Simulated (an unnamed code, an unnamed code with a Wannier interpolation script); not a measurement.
## Settings in Wannier-interpolated G0W0: GaBO3 (R-3c)

Aim: vary the Wannier model and the GW settings for GaBO3 (R-3c) and see what the interpolated bands lose.

Calculated with the unnamed code; maximally localised Wannier functions, LDA, plane waves, PAW.

## (1) Starting point

The structure is trigonal, space group R-3c (No. 167). The conventional cell has a = 4.566 Å, b = 4.566 Å, c = 14.176 Å, α = 90.00°, β = 90.00°, γ = 120.00°. Nearest to Ga lie 6 O at 1.99 Å. Nearest to B lie 3 O at 1.38 Å. Nearest to O lie 1 B at 1.38 Å and 2 Ga at 1.99 Å. Farther neighbours and most contacts between anions are not listed.

The cell and positions come from the Crystallography Open Database and are kept as given unless a step says otherwise. The default PAW set here is soft_2. Its files were made with PBE.

## (2) Wannier model on 8×8×8

Localised functions give a small Hamiltonian that interpolates between mesh points at no cost.

The input, input.yaml:

```yaml
crystal:
  lattice:
    - [2.28295, 1.318061797, 4.7254666667]
    - [-2.28295, 1.318061797, 4.7254666667]
    - [0.0, -2.6361235941, 4.7254666667]
  atoms:
    - { symbol: Ga, position: [0.0, 0.0, 0.0] }
    - { symbol: Ga, position: [0.5, 0.5, 0.5] }
    - { symbol: B, position: [0.25, 0.25, 0.25] }
    - { symbol: B, position: [0.75, 0.75, 0.75] }
    - { symbol: O, position: [0.55201, 0.25, 0.94799] }
    - { symbol: O, position: [0.94799, 0.55201, 0.25] }
    - { symbol: O, position: [0.25, 0.94799, 0.55201] }
    - { symbol: O, position: [0.44799, 0.75, 0.05201] }
    - { symbol: O, position: [0.05201, 0.44799, 0.75] }
    - { symbol: O, position: [0.75, 0.05201, 0.44799] }
kpoints:
  mp_grid: { grid: [4, 4, 4] }
hamiltonian:
  xc: lda
scf:
  occupations: { method: fixed }
  n_extra_bands: 45
output:
  wannier:
    kmesh: [8, 8, 8]
    projections:
      - { species: B, l: p, shell: 2 }
      - { species: Ga, l: s, shell: 4 }
      - { species: Ga, l: p, shell: 4 }
      - { species: O, l: p, shell: 2 }
    minimise: true
    write_hr: true
    seedname: w
    conv_tol: 1.0e-07
    max_iter: 4000
    disentanglement:
      window: [-0.43, 26.5]
      frozen_window: [-0.43, 14.75]
      conv_tol: 1.0e-08
```

Run with:

```
$ dft run input.yaml --threads 4 --pin off --max-ram 18432MiB --backend cpu --events-out ev --progress --plain --runs-dir out
```

Numbers of over 12 decimals in the logs are rounded to 6 here.

Output:

```text
scf.n_extra_bands = 45 over 34 filled bands (N_el = 68.0): the run solves 79 bands
Engine: dft, aarch64-unknown-linux-gnu
Pseudopotentials: kind: paw
Pseudopotential: Ga, paw, valence charge 13, recommended cutoff 420 eV (normal), Ga.paw
Pseudopotential: B, paw, valence charge 3, recommended cutoff 420 eV (normal), B.paw
Pseudopotential: O, paw, valence charge 6, recommended cutoff 420 eV (normal), O.paw
Functional definition: SPW92
  exchange = slater_x
  correlation = pw_c
Crystal: 10 atoms, lattice volume = 85.316 Å³
Basis set: ecut = 420 eV, 1659 PW (Γ)
Bands: 79, of which v1, the nominal top of the filled ones, is band 34 counted from 1 (33 counted from 0)
Symmetry: 12 space group operations
Space group: R-3c (ITA 167), of the structure as read, at distance tolerance 4.4e-5 Å
k-points: 13 of 64
Non-local potential: Ga, projectors of the file, l = 0: 2, l = 1: 2, l = 2: 3, l = 3: 1
Non-local potential: B, projectors of the file, l = 0: 2, l = 1: 2, l = 2: 1
Non-local potential: O, projectors of the file, l = 0: 2, l = 1: 2, l = 2: 1
PAW form: soft (Blöchl's): semilocal exchange-correlation on the pseudo side does not see the compensation charge
PAW frozen core: Ga, regenerated for the run's functional, and the local potential with it (the file was generated under x = pbe(κ = 0.804, μ = 0.219515), c = pbe(β = 0.066725))
PAW frozen core: B, regenerated for the run's functional, and the local potential with it (the file was generated under x = pbe(κ = 0.804, μ = 0.219515), c = pbe(β = 0.066725))
PAW frozen core: O, regenerated for the run's functional, and the local potential with it (the file was generated under x = pbe(κ = 0.804, μ = 0.219515), c = pbe(β = 0.066725))
PAW one-centre angular grid: Ga, 590 points (default); XC on 64 Gauss nodes
PAW one-centre angular grid: B, 110 points (default); XC on 64 Gauss nodes
PAW one-centre angular grid: O, 110 points (default); XC on 64 Gauss nodes
Initial density: superposition of atomic densities (neutral atoms: chi_scale 0, normalization atom), corrected by the library's trained network
Initial wavefunctions: pseudopotential atomic-orbital guess
Functional: x = slater, c = lda
SCF iter   1: F=—  HF=-11052.323912 eV  |F-HF|=—  |Δ(HF+E_count)|=         —  Δρ=1.82e-2  dr2=2.27e-1  ethr=1.77e-3  ⟨swp⟩=4.8  Hψ=3462  notcnv=0  defer=550
preconditioner: auto → Resta (q_TF=auto, 2.627 Å⁻¹)  ε∞=2.3  [insulator: Δε(μ)=4.100 eV  Ē_g=28.978 eV  n_scr=20 (ndim 8)  ℏωp=33.2 eV  f_vac=0.000  ε∞_Penn≈2.3]
SCF iter   2: F=—  HF=-11052.256863 eV  |F-HF|=—  |Δ(HF+E_count)|=   6.70e-2  Δρ=4.62e-3  dr2=7.05e-3  ethr=3.34e-4  ⟨swp⟩=2.8  Hψ=1536  notcnv=0  defer=558
SCF iter   3: F=—  HF=-11052.254636 eV  |F-HF|=—  |Δ(HF+E_count)|=   2.23e-3  Δρ=1.96e-3  dr2=1.76e-3  ethr=1.04e-5  ⟨swp⟩=2.2  Hψ=815  notcnv=0  defer=559
SCF iter   4: F=—  HF=-11052.254130 eV  |F-HF|=—  |Δ(HF+E_count)|=   5.06e-4  Δρ=4.23e-4  dr2=6.51e-5  ethr=2.60e-6  ⟨swp⟩=2.0  Hψ=741  notcnv=0  defer=559
SCF iter   5: F=—  HF=-11052.254093 eV  |F-HF|=—  |Δ(HF+E_count)|=   3.72e-5  Δρ=1.04e-4  dr2=4.33e-6  ethr=9.58e-8  ⟨swp⟩=2.4  Hψ=945  notcnv=0  defer=519
SCF iter   6: F=—  HF=-11052.254093 eV  |F-HF|=—  |Δ(HF+E_count)|=   3.14e-8  Δρ=2.24e-5  dr2=2.62e-7  ethr=6.37e-9  ⟨swp⟩=2.0  Hψ=668  notcnv=0  defer=519
SCF iter   7: F=-11052.254093 eV  HF=-11052.254093 eV  |F-HF|=4.44e-10  |Δ(HF+E_count)|=   6.65e-8  Δρ=3.04e-6  dr2=3.70e-9  ethr=1.47e-10  ⟨swp⟩=11.7  Hψ=6219  notcnv=0
SCF 1 converged in 7 iterations: F = -11052.254093 eV  dr2 = 3.70e-9
[...]
NSCF: frozen V_eff on 68 k-points
the Wannier pass solved 68 of the 512 points of its mesh, and has the states at the others by symmetry: states obtained by the crystal's operations at points that were solved too leave a residual of 3.90e-13 eV (read by the count's bands and the next), within 8.33e-6 eV
SCF converged after 7 iterations
Free energy (F): -11052.254093 eV
Harris-Foulkes:  -11052.254093 eV  (|F-HF|=4.44e-10)
Internal energy: -11052.254093 eV  (E = F + TS)
E sigma→0 (E₀):  -11052.254093 eV
Fermi energy:    7.481574 eV
--- Per-component energies (eV) ---
  E_band       = -80.495964
  E_kinetic    = 1386.596743
  E_local      = -5524.414475  (includes V_loc(G=0)·N_el)
  E_nonlocal   = 1198.802742
  E_hartree    = 2352.280118
  E_xc         = -631.349112
  E_vxc        = -746.981496  (∫ρ·V_xc dr)
  E_paw        = -4880.930069  (= ΣΔE_a)
  E_vpaw       = -1099.075028  (= ΣTr[D̂ρ^β])
  E_aug_tail   = 0.015150  (compensation charges beyond the density's cutoff)
  E_ewald      = -4957.385349
  E_core_change = 4.130157  (= ΣΔE_core)
  E_smearing   = -0.000000  (= −TS)
  E_closure    = 0.000000  (closes the sum)
  Σ components = -11052.254093   (vs F -11052.254093, Δ=0.00e0)
--- Band table (eV; the first three rows and the last of 13) ---
  k-point 0: bands = [... 30 lower, 6.7434, 6.7434, 7.4816, 7.4816, 11.7512, 13.6813, 14.6431, 17.3208, ... 41 higher]
  k-point 1: bands = [... 30 lower, 6.3749, 6.9602, 7.0526, 7.3969, 12.7588, 13.9617, 13.9910, 16.6760, ... 41 higher]
  k-point 2: bands = [... 30 lower, 6.5321, 6.5321, 7.3218, 7.3218, 13.3976, 13.3976, 15.1349, 15.1349, ... 41 higher]
  k-point 12: bands = [... 30 lower, 6.9238, 6.9238, 6.9238, 6.9238, 12.6519, 12.6519, 15.4643, 15.4643, ... 41 higher]
Wannier search: line search 1 of at most 4000: gauge-dependent spread (as the search counts it) 9.5328732 Å², largest recent change 4.2e0 Å² and fall left 8.9e-3 Å² against conv_tol 1.0e-7 Å², 0 stops escaped
Wannier search: line search 100 of at most 4000: gauge-dependent spread (as the search counts it) 6.9475710 Å², largest recent change 4.8e-6 Å² and fall left 7.1e-8 Å² against conv_tol 1.0e-7 Å², 1 stop escaped
```

Run time: 42 s. Hardware: 4 threads of Arm Neoverse V2, shared host; peak memory 1.6 GiB.

The column dr2 measures how far the density is from self-consistency, as an energy; F and HF (Harris–Foulkes) agree once it is small.

This step gave:

| Item | Value |
| --- | --- |
| gauge-invariant spread | 37.51 Å² |
| diagonal spread | 0.07119 Å² |
| off-diagonal spread | 6.876 Å² |
| total spread | 44.46 Å² |
| least projectability | 0.1952 |
| localisation steps | 116 |
| disentanglement steps | 255 |
| r.m.s. interpolation error | 2.01e-4 eV |
| r.m.s. error near the gap | 2.51e-4 eV |

Near the gap the model misses directly solved bands by 0.3 meV r.m.s. and by 2 meV at most in the window tested. This tests the starting bands, not the corrections carried with them.

## (3) Wannier model on 4×4×4

Changes to input.yaml since step 2:

```diff
@@ -25,3 +25,3 @@
   wannier:
-    kmesh: [8, 8, 8]
+    kmesh: [4, 4, 4]
     projections:
```

Output:

```text
[...]
Crystal: 10 atoms, lattice volume = 85.316 Å³
Basis set: ecut = 420 eV, 1659 PW (Γ)
Bands: 79, of which v1, the nominal top of the filled ones, is band 34 counted from 1 (33 counted from 0)
Symmetry: 12 space group operations
[...]
k-points: 13 of 64
[...]
SCF iter   1: F=—  HF=-11052.323912 eV  |F-HF|=—  |Δ(HF+E_count)|=         —  Δρ=1.82e-2  dr2=2.27e-1  ethr=1.77e-3  ⟨swp⟩=4.8  Hψ=3462  notcnv=0  defer=550
[...]
SCF iter   7: F=-11052.254093 eV  HF=-11052.254093 eV  |F-HF|=4.44e-10  |Δ(HF+E_count)|=   6.65e-8  Δρ=3.04e-6  dr2=3.70e-9  ethr=1.47e-10  ⟨swp⟩=11.7  Hψ=6219  notcnv=0
SCF 1 converged in 7 iterations: F = -11052.254093 eV  dr2 = 3.70e-9
[...]
NSCF: frozen V_eff on 16 k-points
[...]
SCF converged after 7 iterations
Free energy (F): -11052.254093 eV
[...]
Internal energy: -11052.254093 eV  (E = F + TS)
E sigma→0 (E₀):  -11052.254093 eV
Fermi energy:    7.481574 eV
[...]
--- Band table (eV; the first three rows and the last of 13) ---
  k-point 0: bands = [... 30 lower, 6.7434, 6.7434, 7.4816, 7.4816, 11.7512, 13.6813, 14.6431, 17.3208, ... 41 higher]
  k-point 1: bands = [... 30 lower, 6.3749, 6.9602, 7.0526, 7.3969, 12.7588, 13.9617, 13.9910, 16.6760, ... 41 higher]
  k-point 2: bands = [... 30 lower, 6.5321, 6.5321, 7.3218, 7.3218, 13.3976, 13.3976, 15.1349, 15.1349, ... 41 higher]
  k-point 12: bands = [... 30 lower, 6.9238, 6.9238, 6.9238, 6.9238, 12.6519, 12.6519, 15.4643, 15.4643, ... 41 higher]
[...]
WARN: <dir> 48 periodic images of 48 elements of H(R) lie 4.88e-4 to 1.95e-3 Å beyond their element's nearest image, near the 9.77e-4 Å window within which an element is shared among its images; whether they share it moves the interpolated H(k) by 4.9e-3 eV (Frobenius norm, root mean square over the Brillouin zone); at the model's own mesh points H(k) does not change
```

The job ended after 7.3 s (4 threads; peak memory 0.39 GiB).

Numbers from this step:

```yaml
gauge_invariant_spread: 34.22 Å²
diagonal_spread: 0.06374 Å²
off_diagonal_spread: 6.710 Å²
total_spread: 41.00 Å²
least_projectability: 0.1966
localisation_steps: 105
disentanglement_steps: 75
r_m_s_interpolation_error: 0.001890 eV
r_m_s_error_near_the_gap: 0.002028 eV
```

Near the gap the model misses directly solved bands by 2.0 meV r.m.s. and by 10 meV at most in the window tested. This tests the starting bands, not the corrections carried with them.

Frozen up to 7.27 eV; above it the model need not follow the bands. The electronic bands at the labelled points (eV, zero at the valence-band top; v1 is the highest filled band, c1 the lowest empty one):

```tsv
point	v4	v3	v2	v1	c1	c2	c3	c4
Γ	-0.74	-0.74	0.00	0.00	4.27	6.20	7.16	9.84
halfway	-0.73	-0.73	-0.18	-0.18	4.41	6.48	6.75	9.22
T	-0.56	-0.56	-0.56	-0.56	5.17	5.17	8.03	8.03
halfway	-0.93	-0.93	-0.57	-0.57	5.81	5.81	8.03	8.03
H2	-0.67	-0.67	-0.26	-0.26	6.48	6.48	7.52	7.52
jump to H0	-0.67	-0.67	-0.26	-0.26	6.48	6.48	7.52	7.52
halfway	-0.81	-0.81	-0.12	-0.12	6.16	6.16	7.60	7.60
L	-0.95	-0.95	-0.16	-0.16	5.92	5.92	7.68	7.68
halfway	-1.11	-0.52	-0.43	-0.08	5.28	6.48	6.51	9.81
Γ	-0.74	-0.74	0.00	0.00	4.27	6.20	7.16	9.84
halfway	-0.92	-0.63	-0.31	-0.15	5.57	6.28	6.82	9.47
S0	-0.94	-0.64	-0.23	-0.08	6.35	6.64	7.26	7.70
jump to S2	-0.94	-0.64	-0.23	-0.08	6.35	6.64	7.26	7.70
halfway	-1.01	-0.77	-0.37	-0.09	6.33	6.97	7.38	7.79
F	-1.06	-0.87	-0.41	-0.10	6.23	7.13	7.64	7.76
halfway	-0.97	-0.65	-0.40	-0.29	5.25	6.64	6.83	9.45
Γ	-0.74	-0.74	0.00	0.00	4.27	6.20	7.16	9.84
```

The same for Kohn-Sham, solved directly:

```tsv
point	v4	v3	v2	v1	c1	c2	c3	c4
Γ	-0.74	-0.74	0.00	0.00	4.27	6.20	7.16	9.84
T	-0.56	-0.56	-0.56	-0.56	5.17	5.17	7.98	7.98
H2	-0.67	-0.67	-0.26	-0.26	6.48	6.48	7.51	7.51
H0	-0.67	-0.67	-0.26	-0.26	6.48	6.48	7.51	7.51
L	-0.95	-0.95	-0.16	-0.16	5.92	5.92	7.65	7.65
Γ	-0.74	-0.74	0.00	0.00	4.27	6.20	7.16	9.84
S0	-0.94	-0.64	-0.23	-0.08	6.36	6.64	7.25	7.69
S2	-0.94	-0.64	-0.23	-0.08	6.36	6.64	7.25	7.69
F	-1.06	-0.87	-0.41	-0.10	6.23	7.13	7.64	7.76
Γ	-0.74	-0.74	0.00	0.00	4.27	6.20	7.16	9.84
```

## (4) A faulty Wannier input

Changes to input.yaml since step 3:

```diff
@@ -37,4 +37,4 @@
     disentanglement:
-      window: [-0.43, 26.5]
-      frozen_window: [-0.43, 14.75]
+      window: [-0.43, 11.75]
+      frozen_window: [-0.43, 11.55]
       conv_tol: 1.0e-08
```

Output:

```text
scf.n_extra_bands = 45 over 34 filled bands (N_el = 68.0): the run solves 79 bands
Engine: dft, aarch64-unknown-linux-gnu
Pseudopotentials: kind: paw
Pseudopotential: Ga, paw, valence charge 13, recommended cutoff 420 eV (normal), Ga.paw
Pseudopotential: B, paw, valence charge 3, recommended cutoff 420 eV (normal), B.paw
Pseudopotential: O, paw, valence charge 6, recommended cutoff 420 eV (normal), O.paw
Functional definition: SPW92
  exchange = slater_x
  correlation = pw_c
Crystal: 10 atoms, lattice volume = 85.316 Å³
Basis set: ecut = 420 eV, 1659 PW (Γ)
Bands: 79, of which v1, the nominal top of the filled ones, is band 34 counted from 1 (33 counted from 0)
Symmetry: 12 space group operations
Space group: R-3c (ITA 167), of the structure as read, at distance tolerance 4.4e-5 Å
k-points: 13 of 64
Non-local potential: Ga, projectors of the file, l = 0: 2, l = 1: 2, l = 2: 3, l = 3: 1
Non-local potential: B, projectors of the file, l = 0: 2, l = 1: 2, l = 2: 1
Non-local potential: O, projectors of the file, l = 0: 2, l = 1: 2, l = 2: 1
PAW form: soft (Blöchl's): semilocal exchange-correlation on the pseudo side does not see the compensation charge
PAW frozen core: Ga, regenerated for the run's functional, and the local potential with it (the file was generated under x = pbe(κ = 0.804, μ = 0.219515), c = pbe(β = 0.066725))
PAW frozen core: B, regenerated for the run's functional, and the local potential with it (the file was generated under x = pbe(κ = 0.804, μ = 0.219515), c = pbe(β = 0.066725))
[...]
NSCF: frozen V_eff on 16 k-points
the Wannier pass solved 16 of the 64 points of its mesh, and has the states at the others by symmetry: states obtained by the crystal's operations at points that were solved too leave a residual of 4.56e-13 eV (read by the count's bands and the next), within 8.33e-6 eV
SCF converged after 7 iterations
Free energy (F): -11052.254093 eV
Harris-Foulkes:  -11052.254093 eV  (|F-HF|=4.44e-10)
Internal energy: -11052.254093 eV  (E = F + TS)
E sigma→0 (E₀):  -11052.254093 eV
Fermi energy:    7.481574 eV
--- Per-component energies (eV) ---
  E_band       = -80.495964
  E_kinetic    = 1386.596743
  E_local      = -5524.414475  (includes V_loc(G=0)·N_el)
  E_nonlocal   = 1198.802742
  E_hartree    = 2352.280118
  E_xc         = -631.349112
  E_vxc        = -746.981496  (∫ρ·V_xc dr)
  E_paw        = -4880.930069  (= ΣΔE_a)
  E_vpaw       = -1099.075028  (= ΣTr[D̂ρ^β])
  E_aug_tail   = 0.015150  (compensation charges beyond the density's cutoff)
  E_ewald      = -4957.385349
  E_core_change = 4.130157  (= ΣΔE_core)
  E_smearing   = -0.000000  (= −TS)
  E_closure    = 0.000000  (closes the sum)
  Σ components = -11052.254093   (vs F -11052.254093, Δ=0.00e0)
--- Band table (eV; the first three rows and the last of 13) ---
  k-point 0: bands = [... 30 lower, 6.7434, 6.7434, 7.4816, 7.4816, 11.7512, 13.6813, 14.6431, 17.3208, ... 41 higher]
  k-point 1: bands = [... 30 lower, 6.3749, 6.9602, 7.0526, 7.3969, 12.7588, 13.9617, 13.9910, 16.6760, ... 41 higher]
  k-point 2: bands = [... 30 lower, 6.5321, 6.5321, 7.3218, 7.3218, 13.3976, 13.3976, 15.1349, 15.1349, ... 41 higher]
  k-point 12: bands = [... 30 lower, 6.9238, 6.9238, 6.9238, 6.9238, 12.6519, 12.6519, 15.4643, 15.4643, ... 41 higher]
Error: output.wannier: at mesh point 0 (counted from 0) output.wannier.disentanglement.window holds 18 states for 32 functions, beside 0 of inner shells that are left out. Raise the window's top, and output.wannier.disentanglement.top_band where it is typed. No Wannier file is written
```

The job ended after 5 s (4 threads; peak memory 0.34 GiB).

The self-consistent loop converged; the step after it was not made. The program's words: output.wannier: at mesh point 0 (counted from 0) output.wannier.disentanglement.window holds 18 states for 32 functions, beside 0 of inner shells that are left out. Raise the window's top, and output.wannier.disentanglement.top_band where it is typed. No Wannier file is written

The fault put into this input: an outer window with too few states.

(Continued in part 2 of 2.)

[Paths, hosts, dates, memory and timing lines, banners, echoed tables and standing remarks are left out of the program output.]

[Logs are printed without paths, hosts, clocks, repeated set-up lines and the standing remarks that a program may print on its own settings, such as how far it seeks lower states.]

[Runs of the session that timed out or met a known fault of the program may be left out.]

[Hosts, paths, dates, database ids (printed as entryN), source tags and the programs' standing remarks are cut or masked in the printed files.]
